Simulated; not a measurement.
## Al_i (6-fold void) in AlN (P6_3mc), charge +3

Aim: the structure, spin and electronic states of Al_i (6-fold void) in AlN (P6_3mc) with charge +3. The model is a cell of 72 host atoms with 1 Al put in.

Main program and level: unnamed code; plane-wave PAW DFT, r2SCAN; relaxation and single points of a defect supercell at fixed charge in a uniform background.

### Step 1. Set-up

The cell holds 73 atoms: 37 Al and 36 N. Cell: a = 9.320 Å, b = 9.320 Å, c = 9.957 Å, α = 90.0°, β = 90.0°, γ = 120.0°. It derives from AlN (space group P6_3mc). Nearest the centre at fractional (0.768, 0.717, 0.095): Al73 at 0.00 Å, N71 at 1.82 Å, Al65 at 1.82 Å, N60 at 1.82 Å, Al62 at 1.82 Å, N68 at 1.82 Å, Al70 at 1.82 Å, Al33 at 2.78 Å. The cell carries charge +3.

Coordinates:

```xyz
73
Lattice="9.3201 0.0000 0.0000 -4.6600 8.0714 0.0000 0.0000 0.0000 9.9571" Properties=species:S:1:pos:R:3 pbc="T T T"
Al    1.5533    0.8968    2.4853
Al    0.0000    1.7937    4.9746
N     1.5533    0.8968    4.3851
N     0.0000    1.7937    1.8958
Al    1.5533    0.8968    7.4639
Al    0.0000    1.7937    9.9532
N     1.5533    0.8968    9.3637
N     0.0000    1.7937    6.8744
Al    0.0000    3.5873    2.4853
Al   -1.5533    4.4841    4.9746
N     0.0000    3.5873    4.3851
N    -1.5533    4.4841    1.8958
Al    0.0000    3.5873    7.4639
Al   -1.5533    4.4841    9.9532
N     0.0000    3.5873    9.3637
N    -1.5533    4.4841    6.8744
Al   -1.5533    6.2778    2.4853
Al   -3.1067    7.1746    4.9746
N    -1.5533    6.2778    4.3851
N    -3.1067    7.1746    1.8958
Al   -1.5533    6.2778    7.4639
Al   -3.1067    7.1746    9.9532
N    -1.5533    6.2778    9.3637
N    -3.1067    7.1746    6.8744
Al    4.6600    0.8968    2.4853
Al    3.1067    1.7937    4.9746
N     4.6600    0.8968    4.3851
N     3.1067    1.7937    1.8958
Al    4.6600    0.8968    7.4639
Al    3.1067    1.7937    9.9532
N     4.6600    0.8968    9.3637
N     3.1067    1.7937    6.8744
Al    3.1067    3.5873    2.4853
Al    1.5533    4.4841    4.9746
N     3.1067    3.5873    4.3851
N     1.5533    4.4841    1.8958
Al    3.1067    3.5873    7.4639
Al    1.5533    4.4841    9.9532
N     3.1067    3.5873    9.3637
N     1.5533    4.4841    6.8744
Al    1.5533    6.2778    2.4853
Al    0.0000    7.1746    4.9746
N     1.5533    6.2778    4.3851
N     0.0000    7.1746    1.8958
Al    1.5533    6.2778    7.4639
Al    0.0000    7.1746    9.9532
N     1.5533    6.2778    9.3637
N     0.0000    7.1746    6.8744
Al    7.7667    0.8968    2.4853
Al    6.2134    1.7937    4.9746
N     7.7667    0.8968    4.3851
N     6.2134    1.7937    1.8958
Al    7.7667    0.8968    7.4639
Al    6.2134    1.7937    9.9532
N     7.7667    0.8968    9.3637
N     6.2134    1.7937    6.8744
Al    6.2134    3.5873    2.4853
Al    4.6600    4.4841    4.9746
N     6.2134    3.5873    4.3851
N     4.6600    4.4841    1.8958
Al    6.2134    3.5873    7.4639
Al    4.6600    4.4841    9.9532
N     6.2134    3.5873    9.3637
N     4.6600    4.4841    6.8744
Al    4.6600    6.2778    2.4853
Al    3.1067    7.1746    4.9746
N     4.6600    6.2778    4.3851
N     3.1067    7.1746    1.8958
Al    4.6600    6.2778    7.4639
Al    3.1067    7.1746    9.9532
N     4.6600    6.2778    9.3637
N     3.1067    7.1746    6.8744
Al    3.8171    5.7911    0.9459
```

The host's dielectric constants go in as inputs: (4.48, 4.48, 4.71) for the electrons alone, (8.13, 8.13, 9.66) with the ions, from a response run on this crystal (DFPT, PBEsol) at that run's own cell.

The cell's shortest repeat is 9.3 Å.

### Step 2. Relaxation, r2SCAN

Random displacements of about 0.05 Å break the site symmetry at the start, so that the relaxation can reach a distorted minimum if there is one. Forces are taken at one point at (¼, ¼, ¼). The cell holds 3 electrons fewer than the neutral one, with a uniform background that keeps it neutral on the whole.

qp3.relax/input.yaml

```yaml
crystal:
  lattice:
    - [3.10669606, 3.0e-08, 0.0]
    - [-1.55334806, 2.6904777, 0.0]
    - [0.0, 0.0, 4.97856035]
  atoms:
    - { symbol: Al, position: [0.66666667, 0.33333333, 0.49920451] }
    - { symbol: Al, position: [0.33333333, 0.66666667, 0.99920451] }
    - { symbol: "N", position: [0.66666667, 0.33333333, 0.88079549] }
    - { symbol: "N", position: [0.33333333, 0.66666667, 0.38079549] }
  supercell: [3, 3, 2]
  defects:
    - { interstitial: { symbol: Al, position: [0.768304, 0.717485, 0.095] } }
total_charge: 3
basis:
  ecutwfc: 500
  xc_grid: 2
hamiltonian:
  xc: r2scan
kpoints:
  mp_grid: { grid: [1, 1, 1], shift: [0.25, 0.25, 0.25] }
scf:
  occupations: { method: fixed }
  max_iter: 60
output:
  forces: true
  charged_corrections: { epsilon: [4.48, 4.48, 4.71], static_epsilon: [8.13, 8.13, 9.66] }
relax:
  f_tol: 0.02
  max_steps: 80
  random_displacement: { amplitude: 0.05, seed: 9111 }
checkpoint:
  write: "../qp3.relax.run"
  compress: false
  write_wavefunctions: true
  write_every: 100000
```

Run with:

```console
$ dft run input.yaml --threads 4 --pin off --max-ram 7536MiB --backend cpu --events-out ev --progress --plain --runs-dir out
```

Numbers of over 12 decimals in the logs are rounded to 6 here.

The program printed:

```text
[... repeated set-up lines and file paths are left out, and long positions are rounded to six places ...]
Engine: dft, aarch64-unknown-linux-gnu
Pseudopotentials: kind: paw
Pseudopotential: Al, paw, valence charge 3, recommended cutoff 500 eV (meta_gga), Al.paw
Pseudopotential: N, paw, valence charge 5, recommended cutoff 500 eV (meta_gga), N.paw
Functional definition: r2SCAN
  parameter k0 = 0.174
  parameter k1 = 0.065
  parameter a1 = 4.9479
  exchange = r2scan_x(k0 = k0, k1 = k1, a1 = a1)
  correlation = r2scan_c
Crystal: 73 atoms, lattice volume = 749.039 Å³
Basis set: ecut = 500 eV, 18913 PW (Γ), exchange–correlation on 144×144×150 points (8 copies of the dense FFT grid, shifted against one another)
Bands: 217, of which v1, the nominal top of the filled ones, is band 144 counted from 1 (143 counted from 0)
Symmetry: 1 space group operations
k-points: 1
Non-local potential: Al, projectors of the file, l = 0: 2, l = 1: 2, l = 2: 1
Non-local potential: N, projectors of the file, l = 0: 2, l = 1: 2, l = 2: 1
PAW form: soft (Blöchl's): semilocal exchange-correlation on the pseudo side does not see the compensation charge
PAW frozen core: Al, regenerated for the run's functional (the file was generated under x = pbe(κ = 0.804, μ = 0.219515), c = pbe(β = 0.066725))
PAW frozen core: N, regenerated for the run's functional (the file was generated under x = pbe(κ = 0.804, μ = 0.219515), c = pbe(β = 0.066725))
PAW one-centre angular grid: Al, 302 points (default); XC on 160 Gauss nodes
PAW one-centre angular grid: N, 302 points (default); XC on 160 Gauss nodes
Initial density: superposition of atomic densities (neutral atoms scaled as one to the charged cell's electrons: chi_scale 0, normalization atom), corrected by the library's trained network
Initial wavefunctions: pseudopotential atomic-orbital guess
Functional: x = r2scan, c = r2scan; τ floored in thin density (d = 2e-4 eV/Å³)
SCF iter   1: F=—  HF=-33974.307475 eV  |F-HF|=—  |Δ(HF+E_count)|=         —  Δρ=1.98e-2  dr2=6.46e0  dr2_τ=6.40e0  ethr=1.77e-3  ⟨swp⟩=5.0  Hψ=747  notcnv=0  defer=71
preconditioner: auto → Resta (q_TF=auto, 2.327 Å⁻¹)  ε∞=3.6  [insulator: Δε(μ)=3.248 eV  Ē_g=14.342 eV  n_scr=156 (ndim 8)  ℏωp=23.0 eV  f_vac=0.000  ε∞_Penn≈3.6]
SCF iter   2: F=—  HF=-33975.262645 eV  |F-HF|=—  |Δ(HF+E_count)|=   9.55e-1  Δρ=7.93e-3  dr2=7.43e-1  dr2_τ=6.34e-2  ethr=1.77e-3  ⟨swp⟩=3.0  Hψ=333  notcnv=0  defer=71
SCF iter   3: F=—  HF=-33975.148070 eV  |F-HF|=—  |Δ(HF+E_count)|=   1.15e-1  Δρ=3.30e-3  dr2=7.34e-2  dr2_τ=4.59e-3  ethr=2.58e-4  ⟨swp⟩=3.0  Hψ=337  notcnv=0  defer=71
SCF iter   4: F=—  HF=-33975.138943 eV  |F-HF|=—  |Δ(HF+E_count)|=   9.13e-3  Δρ=7.96e-4  dr2=3.74e-3  dr2_τ=5.79e-4  ethr=2.55e-5  ⟨swp⟩=3.0  Hψ=296  notcnv=0  defer=71
SCF iter   5: F=—  HF=-33975.138725 eV  |F-HF|=—  |Δ(HF+E_count)|=   2.18e-4  Δρ=2.43e-4  dr2=4.07e-4  dr2_τ=6.14e-5  ethr=1.30e-6  ⟨swp⟩=2.0  Hψ=356  notcnv=0  defer=71
SCF iter   6: F=—  HF=-33975.138759 eV  |F-HF|=—  |Δ(HF+E_count)|=   3.39e-5  Δρ=9.71e-5  dr2=6.69e-5  dr2_τ=1.13e-5  ethr=1.41e-7  ⟨swp⟩=2.0  Hψ=292  notcnv=0  defer=71
SCF iter   7: F=-33975.138761 eV  HF=-33975.138760 eV  |F-HF|=1.45e-7  |Δ(HF+E_count)|=   1.19e-6  Δρ=2.12e-5  dr2=2.69e-6  dr2_τ=3.32e-7  ethr=3.47e-9  ⟨swp⟩=3.0  Hψ=650  notcnv=0
SCF 1 converged in 7 iterations: F = -33975.138761 eV  dr2 = 2.69e-6
  greatest PAW one-centre occupation: 0.812 electrons in one spin orbital (limit 2), on the N atom at site 70 (counted from 0), in its partial waves of l = 0
relax step   1: F+E_penalty+E_count = -33975.13876054 eV  Δ(F+E_penalty+E_count) = +0.000e0 eV  max|allowed force component| = 1.521e1 eV/Å  Δτ_max = 0.0000 Å  (7 SCF iters, dr2 threshold 1.00e-5 eV, accepted)
[... the SCF cycles and remarks between the steps are left out from here to the last step ...]
relax step   2: F+E_penalty+E_count = -33985.43672854 eV  Δ(F+E_penalty+E_count) = -1.030e1 eV  max|allowed force component| = 6.496e0 eV/Å  Δτ_max = 0.1981 Å  (6 SCF iters, dr2 threshold 1.00e-4 eV, accepted)
relax step   3: F+E_penalty+E_count = -33989.42667342 eV  Δ(F+E_penalty+E_count) = -3.990e0 eV  max|allowed force component| = 2.755e0 eV/Å  Δτ_max = 0.1982 Å  (6 SCF iters, dr2 threshold 1.00e-4 eV, accepted)
relax step   4: F+E_penalty+E_count = -33990.21482171 eV  Δ(F+E_penalty+E_count) = -7.881e-1 eV  max|allowed force component| = 1.863e0 eV/Å  Δτ_max = 0.2000 Å  (5 SCF iters, dr2 threshold 1.00e-4 eV, accepted)
relax step   5: F+E_penalty+E_count = -33990.63464115 eV  Δ(F+E_penalty+E_count) = -4.198e-1 eV  max|allowed force component| = 5.741e-1 eV/Å  Δτ_max = 0.2000 Å  (5 SCF iters, dr2 threshold 1.00e-4 eV, accepted)
relax step   6: F+E_penalty+E_count = -33990.68648372 eV  Δ(F+E_penalty+E_count) = -5.184e-2 eV  max|allowed force component| = 3.137e-2 eV/Å  Δτ_max = 0.1037 Å  (5 SCF iters, dr2 threshold 3.13e-5 eV, accepted)
relax step   7: F+E_penalty+E_count = -33990.68648641 eV  Δ(F+E_penalty+E_count) = -2.691e-6 eV  max|allowed force component| = 3.158e-2 eV/Å  Δτ_max = 0.0000 Å  (4 SCF iters, accepted)
relax step   8: F+E_penalty+E_count = -33990.68594367 eV  Δ(F+E_penalty+E_count) = +5.427e-4 eV  max|allowed force component| = 4.259e-2 eV/Å  Δτ_max = 0.0078 Å  (6 SCF iters, rejected (line search))
SCF iter   1: F=—  HF=-33990.688102 eV  |F-HF|=—  |Δ(HF+E_count)|=         —  Δρ=3.58e-4  dr2=1.22e-3  dr2_τ=4.59e-3  ethr=3.83e-6  ⟨swp⟩=5.0  Hψ=422  notcnv=0  defer=71
SCF iter   2: F=—  HF=-33990.687682 eV  |F-HF|=—  |Δ(HF+E_count)|=   4.21e-4  Δρ=2.05e-4  dr2=3.86e-4  dr2_τ=4.81e-6  ethr=4.24e-7  ⟨swp⟩=2.0  Hψ=346  notcnv=0  defer=71
SCF iter   3: F=—  HF=-33990.687573 eV  |F-HF|=—  |Δ(HF+E_count)|=   1.09e-4  Δρ=4.17e-5  dr2=7.98e-6  dr2_τ=1.38e-6  ethr=1.34e-7  ⟨swp⟩=2.0  Hψ=279  notcnv=0  defer=67
SCF iter   4: F=—  HF=-33990.686998 eV  |F-HF|=—  |Δ(HF+E_count)|=   5.75e-4  Δρ=1.62e-5  dr2=1.45e-6  dr2_τ=2.40e-7  ethr=2.77e-9  ⟨swp⟩=2.0  Hψ=294  notcnv=0  defer=67
SCF iter   5: F=—  HF=-33990.686998 eV  |F-HF|=—  |Δ(HF+E_count)|=   3.92e-7  Δρ=4.71e-6  dr2=1.46e-7  dr2_τ=1.42e-8  ethr=5.03e-10  ⟨swp⟩=2.0  Hψ=291  notcnv=0  defer=67
SCF iter   6: F=-33990.686998 eV  HF=-33990.686998 eV  |F-HF|=4.79e-9  |Δ(HF+E_count)|=   1.10e-8  Δρ=1.51e-6  dr2=1.42e-8  dr2_τ=7.08e-10  ethr=3.47e-11  ⟨swp⟩=3.0  Hψ=509  notcnv=0
SCF 9 converged in 6 iterations: F = -33990.686998 eV  dr2 = 1.42e-8
relax step   9: F+E_penalty+E_count = -33990.68699797 eV  Δ(F+E_penalty+E_count) = -5.116e-4 eV  max|allowed force component| = 1.120e-2 eV/Å  Δτ_max = 0.0032 Å  (6 SCF iters, accepted)
NSCF: frozen V_eff on 1 k-points
the band table was solved once a step of the walk had ended and its energy, with any forces and stress, was formed, with the checks that follow a solve (1221 applications of the Hamiltonian). They found nothing against the state; [...]
iter 1 solved again at ethr=4.98e-12 eV; its pass at ethr=3.10e-3 eV (dr2=1.44e-8 eV) is discarded
SCF iter   1: F=—  HF=-33990.686998 eV  |F-HF|=—  |Δ(HF+E_count)|=         —  Δρ=1.51e-6  dr2=1.43e-8  dr2_τ=7.08e-10  ethr=4.98e-12  ⟨swp⟩=1.0  Hψ=604  notcnv=0
SCF iter   2: F=-33990.686998 eV  HF=-33990.686998 eV  |F-HF|=3.93e-10  |Δ(HF+E_count)|=   2.21e-9  Δρ=8.37e-7  dr2=4.13e-9  dr2_τ=1.75e-10  ethr=4.95e-12  ⟨swp⟩=2.0  Hψ=365  notcnv=0
SCF 10 converged in 2 iterations: F = -33990.686998 eV  dr2 = 4.13e-9
NSCF: frozen V_eff on 1 k-points
the band table was solved once a step of the walk had ended and its energy, with any forces and stress, was formed, with the checks that follow a solve (788 applications of the Hamiltonian). They found nothing against the state; [...]
SCF converged after 2 iterations
Free energy (F): -33990.686998 eV
Harris-Foulkes:  -33990.686998 eV  (|F-HF|=3.93e-10)
Internal energy: -33990.686998 eV  (E = F + TS)
E sigma→0 (E₀):  -33990.686998 eV
Fermi energy:    6.917951 eV
--- Per-component energies (eV) ---
  E_band       = 448.603816
  E_kinetic    = 5775.883700
  E_local      = -8050.595016  (includes V_loc(G=0)·N_el)
  E_nonlocal   = 1958.563778
  E_hartree    = 2836.484026
  E_xc         = -3574.104029
  E_vxc        = -4291.119835  (∫ρ·V_xc dr)
  E_paw        = -22159.238916  (= ΣΔE_a)
  E_vpaw       = -847.272080  (= ΣTr[D̂ρ^β])
  E_aug_tail   = 0.000656  (compensation charges beyond the density's cutoff)
  E_vtau       = 230.174653  (kinetic-family band-sum trace: ∫τ·v_τ [+ j·A + Jᵃ·Aᵃ] dr)
  E_ewald      = -10774.392873
  E_core_change = -3.288323  (= ΣΔE_core)
  E_smearing   = -0.000000  (= −TS)
  E_closure    = 0.000000  (closes the sum)
  E_deformation_potential = 52.724451  (in the stress; not in F)
  Σ components = -33990.686998   (vs F -33990.686998, Δ=0.00e0)
--- Forces (eV/Å), atoms counted from 1 ---
  atom   1  Al    -0.00199890    -0.00186386    -0.00032645
  atom   2  Al     0.00468472    -0.00507985     0.00070481
  [... 30 atoms left out ...]
  atom  33  Al     0.00393278    -0.00600375    -0.00468990
  [... 5 atoms left out ...]
  atom  39  N     -0.00216314     0.00130438     0.00333648
  [... 1 atom left out ...]
  atom  41  Al    -0.00389550     0.00576479    -0.00650428
  [... 18 atoms left out ...]
  atom  60  N     -0.00393573     0.00069164    -0.00003470
  [... 1 atom left out ...]
  atom  62  Al    -0.00454364    -0.00243025     0.00599747
  [... 2 atoms left out ...]
  atom  65  Al    -0.00547477    -0.00341711    -0.00027698
  [... 2 atoms left out ...]
  atom  68  N     -0.00063000    -0.00496862    -0.00302437
  [... 1 atom left out ...]
  atom  70  Al    -0.00189101     0.00158379     0.00216024
  atom  71  N     -0.00010909     0.00238200     0.00208536
  [... 1 atom left out ...]
  atom  73  Al     0.00123024     0.00275219     0.00373578
  max |Σ_I F_I| component: 2.11e-2 eV/Å
--- Charged-cell corrections in eV (Makov–Payne, q = +3.000 e, ε = [8.130, 8.130, 9.660]) ---
  F (periodic)     = -33990.686998  (uncorrected; the corrections below are reported, never added to it)
  E_corr1          = +2.368068  (monopole, q²α_M/2ε̄L, of the cell on which ε is isotropic)
  F Makov-Payne    = -33988.318930  (F + E_corr1; no measured alignment; for a localised charge, not one spread in a band: unchecked)
  no potential alignment in this run, which stands beside a crystal: run the host's input off dft write-host-input, and read the two finished runs by dft place-levels (neither reads a slab, a wire or a sheet, whose cell leaves a vacuum)
--- Band table (eV) ---
  k-point 0: bands = ["-9.1934", "-8.4735", "-8.2781", "-8.2304", [... 209 left out ...] "17.9952", "18.0425", "18.0915", "18.2028"]
--- Relaxed structure (9 steps of the walk, 8 accepted, 0 SCFs on fresh bases) ---
  F+E_penalty+E_count = -33990.68699797 eV   max|allowed force component| = 1.120e-2 eV/Å
  atoms:
    - { symbol: Al, position: [0.224335, 0.110978, 0.251999] }
    - { symbol: Al, position: [0.113252, 0.222035, 0.496609] }
    [... 30 atoms left out ...]
    - { symbol: Al, position: [0.549455, 0.429488, 0.262785] }
    [... 5 atoms left out ...]
    - { symbol: N, position: [0.561686, 0.454288, 0.946459] }
    [... 1 atom left out ...]
    - { symbol: Al, position: [0.549772, 0.785511, 0.262565] }
    [... 18 atoms left out ...]
    - { symbol: N, position: [0.773740, 0.561577, 0.183933] }
    [... 1 atom left out ...]
    - { symbol: Al, position: [0.791220, 0.544128, 0.976817] }
    [... 2 atoms left out ...]
    - { symbol: Al, position: [0.905876, 0.785863, 0.262763] }
    [... 2 atoms left out ...]
    - { symbol: N, position: [0.773608, 0.877126, 0.183935] }
    [... 1 atom left out ...]
    - { symbol: Al, position: [0.791131, 0.912864, 0.977355] }
    - { symbol: N, position: [0.881012, 0.773601, 0.946447] }
    [... 1 atom left out ...]
    - { symbol: Al, position: [0.668648, 0.666644, 0.099833] }
```

Run time: 1.8 min. Hardware: 4 threads of Arm Neoverse V1, shared host; peak memory 1.6 GiB.

Relaxation path:

```
step  energy less that of the first step (eV)  largest force component (eV/Å)
   1                                   0.0000                         15.2139
   2                                 -10.2980                          6.4960
   3                                 -14.2879                          2.7548
   4                                 -15.0761                          1.8630
   5                                 -15.4959                          0.5741
   6                                 -15.5477                          0.0314
   7                                 -15.5477                          0.0316
   8                                 -15.5472                          0.0426
   9                                 -15.5482                          0.0112
```

Relaxation step 8 was tried and not accepted.

The atoms that moved most (Å, from the sites as typed, ahead of the random displacement, the mean shift of all atoms taken out):

```
atom      dx      dy      dz  length
Al73  -0.696  -0.407   0.048   0.808
Al62   0.175  -0.089  -0.227   0.300
Al70   0.009   0.196  -0.222   0.296
Al38  -0.156  -0.089  -0.221   0.285
Al65   0.117   0.068   0.131   0.188
Al33   0.009  -0.118   0.131   0.176
Al41  -0.094   0.065   0.129   0.172
 N55   0.009   0.110  -0.063   0.127
```

The largest force component ends at 0.0112 eV/Å, within the tolerance of 0.02 eV/Å. The energy fell by 15.55 eV, counted from the randomly displaced start.

Neighbours of Al73 at the end:

```
atom  distance (Å)
 N60         1.892
 N36         1.894
 N68         1.894
 N39         2.296
 N71         2.296
 N47         2.310
Al62         2.327
Al38         2.332
Al70         2.332
```

(Part 1 of 2 ends here.)

[Logs are printed without paths, hosts, clocks, repeated set-up lines and the standing remarks that a program may print on its own settings, such as how far it seeks lower states.]

[Hosts, paths, dates, database ids (printed as entryN), source tags and the programs' standing remarks are cut or masked in the printed files.]

[A defect's name tells the site on which it was built; relaxed atoms can leave that site.]

[For some hosts the program warned that the k-mesh of the response run may be too coarse for force constants and the static dielectric constant; such warnings are not shown here.]
